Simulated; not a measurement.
An input for the program (MoSe2 (P6_3/mmc)):

```yaml
crystal:
  lattice:
    - [3.288, 0.0, 0.0]
    - [-1.644, 2.8474915276, 0.0]
    - [0.0, 0.0, 12.9]
  atoms:
    - { symbol: Mo, position: [0.3333333333, 0.6666666667, 0.25] }
    - { symbol: Mo, position: [0.6666666667, 0.3333333333, 0.75] }
    - { symbol: Se, position: [0.3333333333, 0.6666666667, 0.6224950393] }
    - { symbol: Se, position: [0.6666666667, 0.3333333333, 0.1224950393] }
    - { symbol: Se, position: [0.3333333333, 0.6666666667, 0.8775049607] }
    - { symbol: Se, position: [0.6666666667, 0.3333333333, 0.3775049607] }
kpoints:
  mp_grid: { grid: [6, 6, 1] }
  band_path:
    path:
      - [0.0, 0.0, 0.0]
      - [0.5, 0.0, 0.0]
      - [0.33333333, 0.33333333, 0.0]
      - [0.0, 0.0, 0.5]
      - [0.5, 0.0, 0.5]
      - [0.33333333, 0.33333333, 0.5]
      - [0.199999998, 0.199999998, 0.0]
    npoints: 1
hamiltonian:
  xc: hse06
scf:
  occupations: { method: fixed }
  n_extra_bands: 6
output:
  eigenvalues: true
```

The database entry behind the starting cell has ideal inner coordinates that were not refined, so it need not match the best structure at ambient conditions.

```sh
dft run input.yaml --threads 3 --pin off --max-ram 92160MiB --backend cuda --events-out ev --progress --plain --runs-dir out --devices 1 --max-vram 13GiB
```

Question: Estimate wall time and host memory on 1 × NVIDIA H100 80GB HBM3 (shared by 6 runs) with 3 threads of AMD EPYC 7R13 (Zen 3), shared host.

It took 28 s; on shared hardware allow 14 s to 56 s. Peak host memory was 1.3 GiB. The sizes that set the cost: 2395 plane waves a state, 7 irreducible k points and 16 SCF cycles.

Exact exchange couples every pair of k points and filled bands, so it costs far more than a semilocal run.

[Paths, hosts, dates, memory and timing lines, banners, echoed tables and standing remarks are left out of the program output.]

[Logs are printed without paths, hosts, clocks, repeated set-up lines and the standing remarks that a program may print on its own settings, such as how far it seeks lower states.]

[Runs of the session that timed out or met a known fault of the program may be left out.]

[Cells called generated may have been cut or substituted from an entry of the Crystallography Open Database or the Materials Project.]

[Hosts, paths, dates, database ids (printed as entryN), source tags and the programs' standing remarks are cut or masked in the printed files.]
